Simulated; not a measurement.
# Preparing ZnO (P6_3mc) as a host crystal

Before any defect goes in: ZnO (P6_3mc) at rest, and how it screens a charge.

Method: plane-wave PAW DFT, PBE; relaxation of the host's cell and atoms; PAW set soft_1, in the first sound run; inputs show where later runs differ.

Most raw output is cut from this account.

## (1) Set-up

It takes space group P6_3mc (No. 186, hexagonal). The conventional cell has a = 3.250 Å, b = 3.250 Å, c = 5.207 Å, α = 90.00°, β = 90.00°, γ = 120.00°. Zn has 4 O at 1.97 to 1.99 Å nearest. Nearest to O lie 4 Zn at 1.97 to 1.99 Å. Farther neighbours and most contacts between anions are not listed.

## (2) Host cell relaxation

Lattice and positions are set free, within the symmetry that the program keeps.

The input, cell/input.yaml:

```yaml
crystal:
  lattice:
    - [3.25, 0.0, 0.0]
    - [-1.625, 2.814583, 0.0]
    - [0.0, 0.0, 5.207]
  atoms:
    - { symbol: Zn, position: [0.66666667, 0.33333333, 0.5] }
    - { symbol: Zn, position: [0.33333333, 0.66666667, 1.0] }
    - { symbol: O, position: [0.33333333, 0.66666667, 0.382] }
    - { symbol: O, position: [0.66666667, 0.33333333, 0.882] }
basis:
  ecutwfc: 420
  xc_grid: 2
hamiltonian:
  xc: pbe
  pseudopotentials: { kind: paw, paw: { folder: soft_1 } }
kpoints:
  mp_grid: { grid: [10, 10, 6] }
scf:
  occupations: { method: fixed }
  max_iter: 100
relax:
  f_tol: 0.005
  max_steps: 60
  cell: {}
output:
  forces: true
  stress: true
checkpoint:
  write: "../cell.run"
  compress: false
  write_wavefunctions: false
  write_every: 100000
```

Started as:

```bash
$ dft run input.yaml --threads 4 --pin off --max-ram 7536MiB --backend cpu --events-out ev --progress --plain --runs-dir out
```

Wall time 7.9 s (4 threads of Arm Neoverse V2, shared host); peak memory 0.39 GiB; 28 s of CPU time.

The steps of the relaxation:

```csv
step,energy less that of the first step (eV),largest force component (eV/Å),pressure (GPa),volume (Å³)
1,0.0000,0.0324,4.87,47.63
2,-0.0166,0.0334,2.25,48.48
3,-0.0201,0.0196,0.10,49.23
4,-0.0201,0.0019,0.00,49.27
5,-0.0255,0.0016,0.15,49.27
6,-0.0254,0.0001,0.00,49.32
7*,-0.0257,0.0001,0.00,49.32
```

Relaxation steps marked * repeat the geometry before them on a plane-wave basis chosen anew for their cell, so energy and pressure can jump there. The log counts 2 steps on a newly chosen plane-wave basis, not all of them marked here; energy and pressure can jump at such steps.

The run keeps the 12 symmetry operations that it works with, so distortions that break them were not tested.

```csv
"conventional cell, symmetrised",before,after,change
a (Å),3.250,3.280,+0.9 %
b (Å),3.250,3.280,+0.9 %
c (Å),5.207,5.294,+1.7 %
volume (Å³/atom),11.91,12.33,+3.6 %
```

The relaxed structure:

```xyz
4
Lattice="3.2800 0.0000 0.0000 -1.6400 2.8405 0.0000 0.0000 0.0000 5.2940" Properties=species:S:1:pos:R:3 pbc="T T T"
Zn    1.6400    0.9468    2.6547
Zn    0.0000    1.8937    5.3017
O     0.0000    1.8937    2.0146
O     1.6400    0.9468    4.6616
```

This step gave:

| Quantity | Value |
| --- | --- |
| pressure | 0.004949 GPa |

The relaxation ends with a largest force component of 1.4e-4 eV/Å and a pressure of 0.00 GPa.

## (3) Dielectric tensors of the host

The response to a uniform electric field gives the electronic dielectric tensor.

This step: plane-wave PAW DFPT, PBE; dielectric tensors, Born charges and zone-centre modes of the host; PAW set soft_1.

The input, eps/input.yaml:

```yaml
crystal:
  lattice:
    - [3.2799629188, 0.0, 0.0]
    - [-1.6399814594, 2.8405312112, 0.0]
    - [0.0, 0.0, 5.2939683917]
  atoms:
    - { symbol: Zn, position: [0.6666666667, 0.3333333333, 0.5014586245] }
    - { symbol: Zn, position: [0.3333333333, 0.6666666667, 1.0014586245] }
    - { symbol: O, position: [0.3333333333, 0.6666666667, 0.3805413755] }
    - { symbol: O, position: [0.6666666667, 0.3333333333, 0.8805413755] }
basis:
  ecutwfc: 420
hamiltonian:
  xc: pbe
  pseudopotentials: { kind: paw, paw: { folder: soft_1 } }
kpoints:
  mp_grid: { grid: [8, 8, 5] }
scf:
  occupations: { method: fixed }
  max_iter: 100
phonons:
  method: dfpt
  dielectric: true
  rigid_motions: translations
```

It took 42 s on 4 threads; peak memory 1.2 GiB; 2.6 min of CPU time.

Electronic dielectric tensor:

```
5.21 0.00 0.00
0.00 5.21 0.00
0.00 0.00 5.27
```

Static dielectric tensor:

```
10.46  0.00  0.00
 0.00 10.46  0.00
 0.00  0.00 11.47
```

The principal values of the electronic dielectric tensor are 5.21, 5.21 and 5.27. The principal values of the static dielectric tensor are 10.46, 10.46 and 11.47.

## (4) Primitive cell on a dense mesh

A dense mesh gives the host's converged energy, against which the supercell's sampling is tested.

This step: plane-wave PAW DFT, PBE; single point of the host's primitive cell on a dense mesh; PAW set soft_1.

dense/input.yaml, as its differences from eps/input.yaml of step 3:

```diff
@@ -12,2 +12,3 @@
   ecutwfc: 420
+  xc_grid: 2
 hamiltonian:
@@ -16,9 +17,5 @@
 kpoints:
-  mp_grid: { grid: [8, 8, 5] }
+  mp_grid: { grid: [10, 10, 6] }
 scf:
-  occupations: { method: fixed }
-  max_iter: 100
-phonons:
-  method: dfpt
-  dielectric: true
-  rigid_motions: translations
+  occupations: { method: fermi_dirac, width: 0.01 }
+  max_iter: 80
```

Elapsed: 1.8 s, on 4 threads; peak memory 0.36 GiB.

## (5) Self-consistent run

This step: plane-wave PAW DFT, PBE; single point of the defect-free supercell, a test of its k-points; PAW set soft_1.

System of this step: ZnO (P6_3mc). The cell holds 72 atoms: 36 Zn and 36 O. Its edges and angles: a = 9.840 Å, b = 9.840 Å, c = 10.588 Å, α = 90.0°, β = 90.0°, γ = 120.0°.

The input, pristine.sampling/input.yaml:

```yaml
crystal:
  lattice:
    - [9.8398887565, 0.0, 0.0]
    - [-4.9199443782, 8.5215936335, 0.0]
    - [0.0, 0.0, 10.5879367834]
  atoms:
    - { symbol: Zn, position: [0.2222222222, 0.1111111111, 0.2507293122] }
    - { symbol: Zn, position: [0.1111111111, 0.2222222222, 0.0007293122] }
    - { symbol: O, position: [0.1111111111, 0.2222222222, 0.1902706878] }
    - { symbol: O, position: [0.2222222222, 0.1111111111, 0.4402706878] }
    - { symbol: Zn, position: [0.2222222222, 0.1111111111, 0.7507293123] }
    - { symbol: Zn, position: [0.1111111111, 0.2222222222, 0.5007293122] }
    - { symbol: O, position: [0.1111111111, 0.2222222222, 0.6902706878] }
    - { symbol: O, position: [0.2222222222, 0.1111111111, 0.9402706878] }
[... 60 atom lines left out ...]
    - { symbol: Zn, position: [0.8888888889, 0.7777777778, 0.7507293123] }
    - { symbol: Zn, position: [0.7777777778, 0.8888888889, 0.5007293122] }
    - { symbol: O, position: [0.7777777778, 0.8888888889, 0.6902706878] }
    - { symbol: O, position: [0.8888888889, 0.7777777778, 0.9402706878] }
basis:
  ecutwfc: 420
  xc_grid: 2
hamiltonian:
  xc: pbe
  pseudopotentials: { kind: paw, paw: { folder: soft_1 } }
kpoints:
  mp_grid: { grid: [1, 1, 1] }
scf:
  occupations: { method: fermi_dirac, width: 0.01 }
  max_iter: 80
```

Run time: 7 s. Hardware: 4 threads; peak memory 1.3 GiB; 26 s of CPU time.

Numbers from this step:

* energy over dense mesh: 0.03035 eV/atom

## (6) Defect free supercell relaxed from its symmetric sites

This cell, the one that will hold the defects, is built from the relaxed host. Its coarser k-points can move the atoms a little, so it is relaxed from the symmetric sites, as the reference for the test of stability.

This step: plane-wave PAW DFT, PBE; relaxation of the defect-free supercell from its symmetric sites; PAW set soft_1.

pristine.symmetric/input.yaml, as its differences from pristine.sampling/input.yaml of step 5:

```diff
@@ -89 +89,12 @@
   max_iter: 80
+output:
+  forces: true
+relax:
+  f_tol: 0.01
+  max_steps: 60
+  escape_saddle: false
+checkpoint:
+  write: "../pristine.symmetric.run"
+  compress: false
+  write_wavefunctions: false
+  write_every: 100000
```

The job ended after 16 s (4 threads; peak memory 1.3 GiB).

No atom moved by 0.005 Å in the relaxation.

## (7) Defect free supercell relaxed from displaced atoms

This step: plane-wave PAW DFT, PBE; relaxation of the defect-free supercell from random displacements, a test of the host's stability; PAW set soft_1.

pristine.rattled/input.yaml, as its differences from pristine.symmetric/input.yaml of step 6:

```diff
@@ -93,6 +93,6 @@
   f_tol: 0.01
-  max_steps: 60
-  escape_saddle: false
+  max_steps: 120
+  random_displacement: { amplitude: 0.08, seed: 55 }
 checkpoint:
-  write: "../pristine.symmetric.run"
+  write: "../pristine.rattled.run"
   compress: false
```

The job ended after 33 s (4 threads; peak memory 1.3 GiB; 2.1 min of CPU time).

Step by step:

```csv
step,energy less that of the first step (eV),largest force component (eV/Å)
1,0.0000,1.8156
2,-1.2747,1.0532
3,-2.1471,0.0155
4,-2.1471,0.0155
5,-2.1475,0.0004
```

The relaxation ends 30 meV an atom lower than the displaced start, with a largest force component of 3.6e-4 eV/Å.

## (8) Summary of results

```yaml
primitive_cell_vectors_lengths: 3.280, 3.280, 5.294 Å
electronic_dielectric_constant: principal values (5.21, 5.21, 5.27)
static_dielectric_constant: principal values (10.46, 10.46, 11.47)
gap_on_the_k_mesh_of_the_response_run_pbe: 0.74 eV
supercell_relaxed_in_its_symmetry_less_the_displaced_and_relaxed_one: 0.000 eV
energy_an_atom_at_the_zone_centre_alone_less_that_on_the_dense_mesh: 0.030 eV
```

**Reading.** Step 7: The energy fell by 2.147 eV from the randomly displaced start; the atoms end within 0.005 Å of the sites as typed, once the mean shift is taken out. The displaced cell ends within 0.01 eV of the symmetric one relaxed in its symmetry, so no lower structure shows in this supercell. The k-mesh can miss the band edges, so this gap is an upper bound at this level. All at zero temperature.

[Logs are printed without paths, hosts, clocks, repeated set-up lines and the standing remarks that a program may print on its own settings, such as how far it seeks lower states.]

[Hosts, paths, dates, database ids (printed as entryN), source tags and the programs' standing remarks are cut or masked in the printed files.]

[Runs of the host that timed out are not shown.]

[For some hosts the program warned that the k-mesh of the response run may be too coarse for force constants and the static dielectric constant; such warnings are not always shown.]

[The program warned that the k-mesh of a response run behind this text may be too coarse: force constants, and the static dielectric constant and all else formed from them, are not shown converged.]
